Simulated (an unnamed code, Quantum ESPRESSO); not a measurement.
# Rb2Te (Fm-3m): potentials for phonons, part 2 of 3

Wanted: the same phonon run on Rb2Te (Fm-3m) at several levels.

Quantum ESPRESSO 7.5; DFT LDA, scalar-relativistic, plane waves, JTH PAW pseudopotentials.

So far. Step 2 (A probe with smearing): A gap of 1.6 eV opens on this mesh, so the crystal is taken as an insulator; the start stands at -1.2 GPa. Step 4 (Ground state): The cell stands at 0.002 GPa, close enough for phonons.

**5. Zone-centre response**

At q = 0 one unit cell holds all displacements; symmetry groups them into irreducible representations that are solved one by one. The response to a field gives ε∞ and the Born charges, which polar modes need.

ph.in reads:

```
phonons
 &inputph
    prefix='x',
    outdir='./tmp',
    fildyn='g.dyn',
    tr2_ph=1.0d-18,
    epsil=.true.,
 /
0.000000000 0.000000000 0.000000000
```

Launch:

```console
OMP_NUM_THREADS=1 mpirun -n 4 ph.x -nk 4 -in ph.in > ph.out
```

The program printed:

```text
[banners, grids, parts of the stress and lines that vanish by symmetry left out]
[banner, memory and clock lines left out]
Program PHONON v.7.5

     ./tmp/x.save/

     file Rb.upf: wavefunction(s)  4S 5S 4P 0P 0D renormalized
     file Te.upf: wavefunction(s)  0S 0P renormalized

     IMPORTANT: XC functional enforced from input :
     Exchange-correlation= PW
                           (   1   4   0   0   0   0   0)
     Any further DFT definition will be discarded
     Please, verify this is what you really want

     G-vector sticks info

     Check: negative core charge=   -0.000004

     negative rho (up, down):  7.077E-03 0.000E+00
     Reading collected, re-writing distributed wavefunctions in ./tmp/

     Number and degeneracy of irreps per q-point
       N         xq(1)         xq(2)         xq(3)   N irreps
       1   0.000000000   0.000000000   0.000000000       3
        3   3   3

     Calculation of q =    0.0000000   0.0000000   0.0000000

     phonons

     bravais-lattice index     =            2
     lattice parameter (alat)  =      15.6577  a.u.
     unit-cell volume          =     959.6828 (a.u.)^3
     number of atoms/cell      =            3
     number of atomic types    =            2
     kinetic-energy cut-off    =      40.0000  Ry
     charge density cut-off    =     200.0000  Ry
     convergence threshold     =      1.0E-18
     beta                      =       0.7000
     number of iterations used =            4
     Exchange-correlation= PW
                           (   1   4   0   0   0   0   0)

     celldm(1)=   15.65775  celldm(2)=    0.00000  celldm(3)=    0.00000
     celldm(4)=    0.00000  celldm(5)=    0.00000  celldm(6)=    0.00000

     crystal axes: (cart. coord. in units of alat)
               a(1) = ( -0.5000  0.0000  0.5000 )
               a(2) = (  0.0000  0.5000  0.5000 )
               a(3) = ( -0.5000  0.5000  0.0000 )

     reciprocal axes: (cart. coord. in units 2 pi/alat)
               b(1) = ( -1.0000 -1.0000  1.0000 )
               b(2) = (  1.0000  1.0000  1.0000 )
               b(3) = ( -1.0000  1.0000 -1.0000 )

     Atoms inside the unit cell:

     Cartesian axes

     site n.  atom      mass           positions (alat units)
        1  Rb     85.4678   tau(    1) = (   -0.75000    0.75000    0.75000  )
        2  Rb     85.4678   tau(    2) = (   -0.25000    0.25000    0.25000  )
        3  Te    127.6000   tau(    3) = (    0.00000    0.00000    0.00000  )

     Computing dynamical matrix for
                    q = (   0.0000000   0.0000000   0.0000000 )

     49 Sym.Ops. (with q -> -q+G )

     G cutoff = 1242.0204  (  45767 G-vectors)     FFT grid: ( 50, 50, 50)
     G cutoff =  993.6163  (  32743 G-vectors)  smooth grid: ( 45, 45, 45)
     number of k points=    16
                       cart. coord. in units 2pi/alat
        k(    1) = (   0.0000000   0.0000000   0.0000000), wk =   0.0092593
        k(    2) = (  -0.1666667   0.1666667  -0.1666667), wk =   0.0740741
        k(    3) = (  -0.3333333   0.3333333  -0.3333333), wk =   0.0740741
        [... further k-points left out ...]

     PseudoPot. # 1 for Rb read from file:
     ./pseudo/Rb.upf
     Pseudo is Projector augmented-wave + core cor, Zval =  9.0
     Shape of augmentation charge: BESSEL
     Using radial grid of 1066 points,  5 beta functions with:
                l(1) =   0
                l(2) =   0
                l(3) =   1
                l(4) =   1
                l(5) =   2
     Q(r) pseudized with 0 coefficients

     PseudoPot. # 2 for Te read from file:
     ./pseudo/Te.upf
     Pseudo is Projector augmented-wave + core cor, Zval =  6.0
     Shape of augmentation charge: SINC**2
     Using radial grid of 1093 points,  4 beta functions with:
                l(1) =   0
                l(2) =   0
                l(3) =   1
                l(4) =   1
     Q(r) pseudized with 0 coefficients

     Mode symmetry, O_h (m-3m)  point group:

     Electric field:
     Dielectric constant
     Born effective charges as d Force / d E

     Atomic displacements:
     There are    3 irreducible representations

     Representation     1      3 modes -  To be done

     Representation     2      3 modes -  To be done

     Representation     3      3 modes -  To be done

     Alpha used in Ewald sum =   1.9000

     negative rho (up, down):  7.077E-03 0.000E+00

     Electric Fields Calculation

      thresh= 1.000E-02 alpha_mix =  0.700 |ddv_scf|^2 =  1.757E-07

      thresh= 4.192E-05 alpha_mix =  0.700 |ddv_scf|^2 =  3.026E-08

      thresh= 1.739E-05 alpha_mix =  0.700 |ddv_scf|^2 =  1.768E-10

      thresh= 1.330E-06 alpha_mix =  0.700 |ddv_scf|^2 =  1.381E-11

      thresh= 3.717E-07 alpha_mix =  0.700 |ddv_scf|^2 =  3.389E-13

      thresh= 5.822E-08 alpha_mix =  0.700 |ddv_scf|^2 =  5.345E-16

      thresh= 2.312E-09 alpha_mix =  0.700 |ddv_scf|^2 =  2.602E-17

      thresh= 5.101E-10 alpha_mix =  0.700 |ddv_scf|^2 =  3.828E-19

     End of electric fields calculation

          Dielectric constant in cartesian axis

          (       3.604290055       0.000000000       0.000000000 )
          (       0.000000000       3.604290055       0.000000000 )
          (       0.000000000       0.000000000       3.604290055 )

          Effective charges (d Force / dE) in cartesian axis without acoustic sum rule applied (asr)

           atom    1  Rb    Mean Z*:        0.94207
      Ex  (        0.94207        0.00000       -0.00000 )
      Ey  (       -0.00000        0.94207        0.00000 )
      Ez  (        0.00000        0.00000        0.94207 )
           atom    2  Rb    Mean Z*:        0.94207
      Ex  (        0.94207        0.00000       -0.00000 )
      Ey  (        0.00000        0.94207        0.00000 )
      Ez  (       -0.00000        0.00000        0.94207 )
           atom    3  Te    Mean Z*:       -1.87828
      Ex  (       -1.87828        0.00000        0.00000 )
      Ey  (        0.00000       -1.87828        0.00000 )
      Ez  (        0.00000        0.00000       -1.87828 )

          Effective charges Sum: Mean:        0.00586
              0.00586        0.00000       -0.00000
              0.00000        0.00586        0.00000
              0.00000        0.00000        0.00586

          Effective charges (d Force / dE) in cartesian axis with asr applied:
           atom    1  Rb    Mean Z*:        0.94012
      E*x (        0.94012       -0.00000       -0.00000 )
      E*y (       -0.00000        0.94012        0.00000 )
      E*z (        0.00000        0.00000        0.94012 )
           atom    2  Rb    Mean Z*:        0.94012
      E*x (        0.94012       -0.00000       -0.00000 )
      E*y (       -0.00000        0.94012        0.00000 )
      E*z (       -0.00000        0.00000        0.94012 )
           atom    3  Te    Mean Z*:       -1.88024
      E*x (       -1.88024        0.00000        0.00000 )
      E*y (        0.00000       -1.88024       -0.00000 )
      E*z (        0.00000       -0.00000       -1.88024 )

     Representation #   1 modes #   1   2   3

     Self-consistent Calculation

      thresh= 1.000E-02 alpha_mix =  0.700 |ddv_scf|^2 =  2.134E-07

      thresh= 4.619E-05 alpha_mix =  0.700 |ddv_scf|^2 =  3.268E-08

      thresh= 1.808E-05 alpha_mix =  0.700 |ddv_scf|^2 =  3.946E-11

      thresh= 6.282E-07 alpha_mix =  0.700 |ddv_scf|^2 =  5.211E-13

      thresh= 7.218E-08 alpha_mix =  0.700 |ddv_scf|^2 =  2.981E-15

      thresh= 5.460E-09 alpha_mix =  0.700 |ddv_scf|^2 =  5.160E-17

[...]
End of self-consistent calculation

     Convergence has been achieved

     Representation #   2 modes #   4   5   6

     Self-consistent Calculation

[...]
End of self-consistent calculation

     Convergence has been achieved

     Representation #   3 modes #   7   8   9

     Self-consistent Calculation

[...]
thresh= 3.289E-05 alpha_mix =  0.700 |ddv_scf|^2 =  1.509E-08

      thresh= 1.228E-05 alpha_mix =  0.700 |ddv_scf|^2 =  1.979E-10

      thresh= 1.407E-06 alpha_mix =  0.700 |ddv_scf|^2 =  5.519E-12

      thresh= 2.349E-07 alpha_mix =  0.700 |ddv_scf|^2 =  8.482E-14

      thresh= 2.912E-08 alpha_mix =  0.700 |ddv_scf|^2 =  1.562E-16

      thresh= 1.250E-09 alpha_mix =  0.700 |ddv_scf|^2 =  6.669E-18

      thresh= 2.582E-10 alpha_mix =  0.700 |ddv_scf|^2 =  1.152E-20

     End of self-consistent calculation

     Convergence has been achieved

     Number of q in the star =    1
     List of q in the star:
          1   0.000000000   0.000000000   0.000000000

          Dielectric constant in cartesian axis

          (       3.604290055       0.000000000       0.000000000 )
          (       0.000000000       3.604290055       0.000000000 )
          (       0.000000000       0.000000000       3.604290055 )

          Effective charges (d Force / dE) in cartesian axis without acoustic sum rule applied (asr)

           atom    1  Rb    Mean Z*:        0.94207
      Ex  (        0.94207        0.00000       -0.00000 )
      Ey  (       -0.00000        0.94207        0.00000 )
      Ez  (        0.00000        0.00000        0.94207 )
           atom    2  Rb    Mean Z*:        0.94207
      Ex  (        0.94207        0.00000       -0.00000 )
      Ey  (        0.00000        0.94207        0.00000 )
      Ez  (       -0.00000        0.00000        0.94207 )
           atom    3  Te    Mean Z*:       -1.87828
      Ex  (       -1.87828        0.00000        0.00000 )
      Ey  (        0.00000       -1.87828        0.00000 )
      Ez  (        0.00000        0.00000       -1.87828 )

          Effective charges Sum: Mean:        0.00586
              0.00586        0.00000       -0.00000
              0.00000        0.00586        0.00000
              0.00000        0.00000        0.00586

          Effective charges (d Force / dE) in cartesian axis with asr applied:
           atom    1  Rb    Mean Z*:        0.94012
      E*x (        0.94012       -0.00000       -0.00000 )
      E*y (       -0.00000        0.94012        0.00000 )
      E*z (        0.00000        0.00000        0.94012 )
           atom    2  Rb    Mean Z*:        0.94012
      E*x (        0.94012       -0.00000       -0.00000 )
      E*y (       -0.00000        0.94012        0.00000 )
      E*z (       -0.00000        0.00000        0.94012 )
           atom    3  Te    Mean Z*:       -1.88024
      E*x (       -1.88024        0.00000        0.00000 )
      E*y (        0.00000       -1.88024       -0.00000 )
      E*z (        0.00000       -0.00000       -1.88024 )

     Diagonalizing the dynamical matrix

     q = (    0.000000000   0.000000000   0.000000000 )

 **************************************************************************
     freq (    1) =       0.006383 [THz] =       0.212911 [cm-1]
     freq (    2) =       0.006383 [THz] =       0.212911 [cm-1]
     freq (    3) =       0.006383 [THz] =       0.212911 [cm-1]
     freq (    4) =       2.279973 [THz] =      76.051700 [cm-1]
     freq (    5) =       2.279973 [THz] =      76.051700 [cm-1]
     freq (    6) =       2.279973 [THz] =      76.051700 [cm-1]
     freq (    7) =       2.716140 [THz] =      90.600662 [cm-1]
     freq (    8) =       2.716140 [THz] =      90.600662 [cm-1]
     freq (    9) =       2.716140 [THz] =      90.600662 [cm-1]
 **************************************************************************

     Mode symmetry, O_h (m-3m)  point group:

     freq (   1-   3) =          0.2  [cm-1]   --> T_1u G_15  G_4- I
     freq (   4-   6) =         76.1  [cm-1]   --> T_2g G_25' G_5+ R
     freq (   7-   9) =         90.6  [cm-1]   --> T_1u G_15  G_4- I
```

Numbers from this step:

```
miss of the charge sum rule                                       : 0.005860 e
largest acoustic frequency at the zone centre before the sum rule : 0.21 cm⁻¹
highest optical zone-centre mode (no LO-TO term)                  : 90.6 cm⁻¹
lowest optical zone-centre mode                                   : 76.05 cm⁻¹
mean high-frequency dielectric constant                           : 3.604
largest Born charge in size (third of the trace)                  : 1.878 e
```

Optical modes; normalised displacements of the dynamical-matrix file. Modes at Γ, with each element's share of the kinetic energy:

```tsv
mode	frequency (cm⁻¹)	symmetry	Rb %	Te %
1	76.1	T2g	100	0
2	76.1	T2g	100	0
3	76.1	T2g	100	0
4	90.6	T1u	43	57
5	90.6	T1u	43	57
6	90.6	T1u	43	57
```

Displacements in mode 3 (76.1 cm⁻¹), the largest set to 1:
```
Rb1  0.09 -0.25  1.00
Rb2 -0.09  0.25 -1.00
Te3  0.00  0.00  0.00
```

Displacements in mode 4 (90.6 cm⁻¹), the largest set to 1:
```
Rb1  0.35 -0.75 -0.27
Rb2  0.35 -0.75 -0.27
Te3 -0.47  1.00  0.36
```

Born charge (rows field, columns displacement), before the sum rule (e), principal values of the symmetric part by kind of site:

```tsv
atom	atoms with these values	low	middle	high	mean
Rb1	2	0.94	0.94	0.94	0.94
Te3	1	-1.88	-1.88	-1.88	-1.88
```

In full for Te3:

```
-1.88  0.00  0.00
 0.00 -1.88  0.00
 0.00  0.00 -1.88
```

High-frequency dielectric tensor:

```
3.60 0.00 0.00
0.00 3.60 0.00
0.00 0.00 3.60
```

The acoustic modes at Γ come out as far as 0.2 cm⁻¹ from zero, where they should vanish, a small numerical error; the Born charges miss their sum rule by 0.0059 e, which is good.

**6. Zone-centre analysis**

A rigid shift of the crystal must cost nothing, but grids and finite bases break this; the acoustic sum rule is imposed before the matrix is diagonalised again. With Born charges the intensities follow, and the static dielectric tensor.

dynmat.in reads:

```
 &input
    fildyn='g.dyn',
    asr='simple',
    lperm=.true.,
 /
```

Launch:

```console
dynmat.x -in dynmat.in > dynmat.out
```

The program printed:

```text
[banner, memory and clock lines left out]
Program DYNMAT v.7.5

     Reading Dynamical Matrix from file g.dyn
     ...Force constants read
     ...epsilon and Z* read
     A direction for q was not specified:TO-LO splitting will be absent

     Polarizability (A^3 units)
     multiply by 0.535304 for Clausius-Mossotti correction
        29.472068    0.000000    0.000000
         0.000000   29.472068    0.000000
         0.000000    0.000000   29.472068

     IR activities are in (D/A)^2/amu units

# mode   [cm-1]    [THz]      IR
    1     -0.00   -0.0000    0.0000
    2     -0.00   -0.0000    0.0000
    3      0.00    0.0000    0.0000
    4     76.05    2.2800    0.0000
    5     76.05    2.2800    0.0000
    6     76.05    2.2800    0.0000
    7     90.60    2.7161    1.1164
    8     90.60    2.7161    1.1164
    9     90.60    2.7161    1.1164

Electronic dielectric permittivity tensor (relative, adimensional)
         3.604290    0.000000    0.000000
         0.000000    3.604290    0.000000
         0.000000    0.000000    3.604290

 ... with zone-center polar mode contributions
         5.644024    0.000000    0.000000
         0.000000    5.644024    0.000000
         0.000000    0.000000    5.644024

[end of the log left out, with the tail of the file of modes that dynmat.x writes under the same name]
```

Read from the output:

```
mean static dielectric constant : 5.644
```

Zone-centre frequencies as printed; negative means imaginary. Modes:

```tsv
mode	frequency (cm⁻¹)
1	0
2	0
3	0
4	76.05
5	76.05
6	76.05
7	90.6
8	90.6
9	90.6
```

Degenerate modes summed, no LO-TO term. Lines of the infrared spectrum (strongest = 100):

```tsv
position (cm⁻¹)	lines merged	label	IR intensity, relative
76	3	T2g	0.0
91	3	T1u	100
```

Static dielectric tensor (ions relaxed, fixed cell):

```
5.64 0.00 0.00
0.00 5.64 0.00
0.00 0.00 5.64
```

The rule moves no optical mode by more than 0.1 cm⁻¹.

**7. The LO-TO splitting (1 0 0)**

A longitudinal polar mode sets up a macroscopic field that stiffens it; the term hangs on the direction from which q goes to zero.

dynmat.in reads:

```
 &input
    fildyn='g.dyn',
    asr='simple',
    q(1)=1.0,
    q(2)=0.0,
    q(3)=0.0,
 /
```

Launch:

```console
dynmat.x -in dynmat.in > dynmat.out
```

The program printed:

```text
[banner, memory and clock lines left out]
Program DYNMAT v.7.5

     Reading Dynamical Matrix from file g.dyn
     ...Force constants read
     ...epsilon and Z* read

     Polarizability (A^3 units)
     multiply by 0.535304 for Clausius-Mossotti correction
        29.472068    0.000000    0.000000
         0.000000   29.472068    0.000000
         0.000000    0.000000   29.472068

     IR activities are in (D/A)^2/amu units

# mode   [cm-1]    [THz]      IR
    1     -0.00   -0.0000    0.0000
    2     -0.00   -0.0000    0.0000
    3     -0.00   -0.0000    0.0000
    4     76.05    2.2800    0.0000
    5     76.05    2.2800    0.0000
    6     76.05    2.2800    0.0000
    7     90.60    2.7161    1.1164
    8     90.60    2.7161    1.1164
    9    113.37    3.3989    1.1164

[end of the log left out, with the tail of the file of modes that dynmat.x writes under the same name]
```

Numbers from this step:

| Quantity | Value |
| --- | --- |
| highest mode moved by the LO-TO term | 113.4 cm⁻¹ |

Zone-centre frequencies as printed; negative means imaginary. Modes:

```tsv
mode	frequency (cm⁻¹)
1	0
2	0
3	0
4	76.05
5	76.05
6	76.05
7	90.6
8	90.6
9	113.4
```

The field moves one mode, from 91 to 113 cm⁻¹; the others stay.

**8. Relaxation, LDA, GBRV ultrasoft**

Each level has its own equilibrium cell, and frequencies belong to that cell.

The potential files change with the level, under the same file names as before.

This step: DFT LDA, scalar-relativistic, plane waves, GBRV ultrasoft pseudopotentials (Quantum ESPRESSO 7.5).

relax.in reads:

```
 &control
    calculation='vc-relax',
    prefix='x',
    outdir='./tmp',
    pseudo_dir='./pseudo',
    tprnfor=.true.,
    tstress=.true.,
    forc_conv_thr=2.0d-05,
    etot_conv_thr=1.0d-07,
    nstep=40,
 /
 &system
    ibrav=2,
    celldm(1)=15.65774582,
    nat=3,
    ntyp=2,
    ecutwfc=40.0,
    ecutrho=240.0,
    occupations='fixed',
    nbnd=14,
 /
 &electrons
    conv_thr=1.0d-11,
    mixing_beta=0.7,
    electron_maxstep=100,
 /
 &ions
 /
 &cell
    press_conv_thr=0.1,
 /
ATOMIC_SPECIES
 Rb     85.4678  Rb.upf
 Te    127.6000  Te.upf
ATOMIC_POSITIONS crystal
 Rb     0.750000000   0.750000000   0.750000000
 Rb     0.250000000   0.250000000   0.250000000
 Te     0.000000000   0.000000000   0.000000000
K_POINTS automatic
 6 6 6 0 0 0
```

Launch:

```console
OMP_NUM_THREADS=1 mpirun -n 4 pw.x -nk 4 -in relax.in > relax.out
```

The program printed:

```text
[banners, grids, parts of the stress and lines that vanish by symmetry left out]
[banner, memory and clock lines left out]
Program PWSCF v.7.5

[...]
kinetic-energy cutoff     =      40.0000  Ry
     charge density cutoff     =     240.0000  Ry
     scf convergence threshold =      1.0E-11
[...]
energy convergence thresh.=      1.0E-07
     force convergence thresh. =      2.0E-05
     press convergence thresh. =      1.0E-01
     Exchange-correlation= SLA  PZ   NOGX NOGC
                           (   1   1   0   0   0   0   0)
[...]
48 Sym. Ops., with inversion, found
[...]
number of k points=    16
[...]
End of self-consistent calculation
[...]
highest occupied, lowest unoccupied level (ev):     2.5803    4.3751
!    total energy              =    -133.29191236 Ry
[...]
convergence has been achieved in  10 iterations
[...]
charge density cutoff     =     240.0000  Ry
     scf convergence threshold =      1.0E-13
[...]
press convergence thresh. =      1.0E-01
     Exchange-correlation= SLA  PZ   NOGX NOGC
                           (   1   1   0   0   0   0   0)
[...]
48 Sym. Ops., with inversion, found
[...]
number of k points=    16
[...]
End of self-consistent calculation
[...]
highest occupied, lowest unoccupied level (ev):     2.6418    4.4499
!    total energy              =    -133.29194448 Ry
[...]
convergence has been achieved in  13 iterations
[...]
atom    1 type  1   force =    -0.00000000   -0.00000000    0.00000000
     atom    2 type  1   force =     0.00000000    0.00000000    0.00000000
     atom    3 type  2   force =     0.00000000    0.00000000   -0.00000000
     Total force =     0.000000     Total SCF correction =     0.000000
[...]
total   stress  (Ry/bohr**3)                   (kbar)     P=       -0.00
[...]
XML data file, charge density, pseudopotentials, collected wavefunctions
```

Step by step:

```tsv
step	energy less that of the first step (eV)	largest force (eV/Å)	pressure (GPa)	volume (Å³)
1	0.0000	0.0000	-0.13	142.21
2	-0.0001	0.0000	-0.12	142.11
3	-0.0002	0.0000	-0.11	141.97
4	-0.0003	0.0000	-0.09	141.75
5	-0.0004	0.0000	-0.05	141.43
6	-0.0004	0.0000	0.00	140.94
7	-0.0004	0.0000	0.00	140.94
8	-0.0004	0.0000	0.00	140.94
```

```tsv
conventional cell, symmetrised	before	after	change
a (Å)	8.286	8.261	-0.3 %
b (Å)	8.286	8.261	-0.3 %
c (Å)	8.286	8.261	-0.3 %
volume (Å³/atom)	47.40	46.98	-0.9 %
```

The relaxed structure:

```cif
data_structure
_symmetry_space_group_name_H-M 'P 1'
_symmetry_Int_Tables_number 1
_cell_length_a 5.8414
_cell_length_b 5.8414
_cell_length_c 5.8414
_cell_angle_alpha 60.000
_cell_angle_beta 60.000
_cell_angle_gamma 60.000
_cell_volume 140.94
loop_
_atom_site_label
_atom_site_type_symbol
_atom_site_fract_x
_atom_site_fract_y
_atom_site_fract_z
_atom_site_occupancy
Rb1 Rb 0.75000 0.75000 0.75000 1
Rb2 Rb 0.25000 0.25000 0.25000 1
Te3 Te 0.00000 0.00000 0.00000 1
```

Read from the output:

- volume per atom: 46.98 Å³
- pressure: 0 GPa
- gap on the k-mesh: 1.808 eV

The volume changes by -0.9 % from the cell with which this run began.

(Continued in part 3 of 3.)

[Host names and launcher messages were left out of these logs when they were recorded.]

[Logs are printed without paths, hosts, clocks, repeated set-up lines and the standing remarks that a program may print on its own settings, such as how far it seeks lower states.]

[Hosts, paths, dates, database ids (printed as entryN), source tags and the programs' standing remarks are cut or masked in the printed files.]
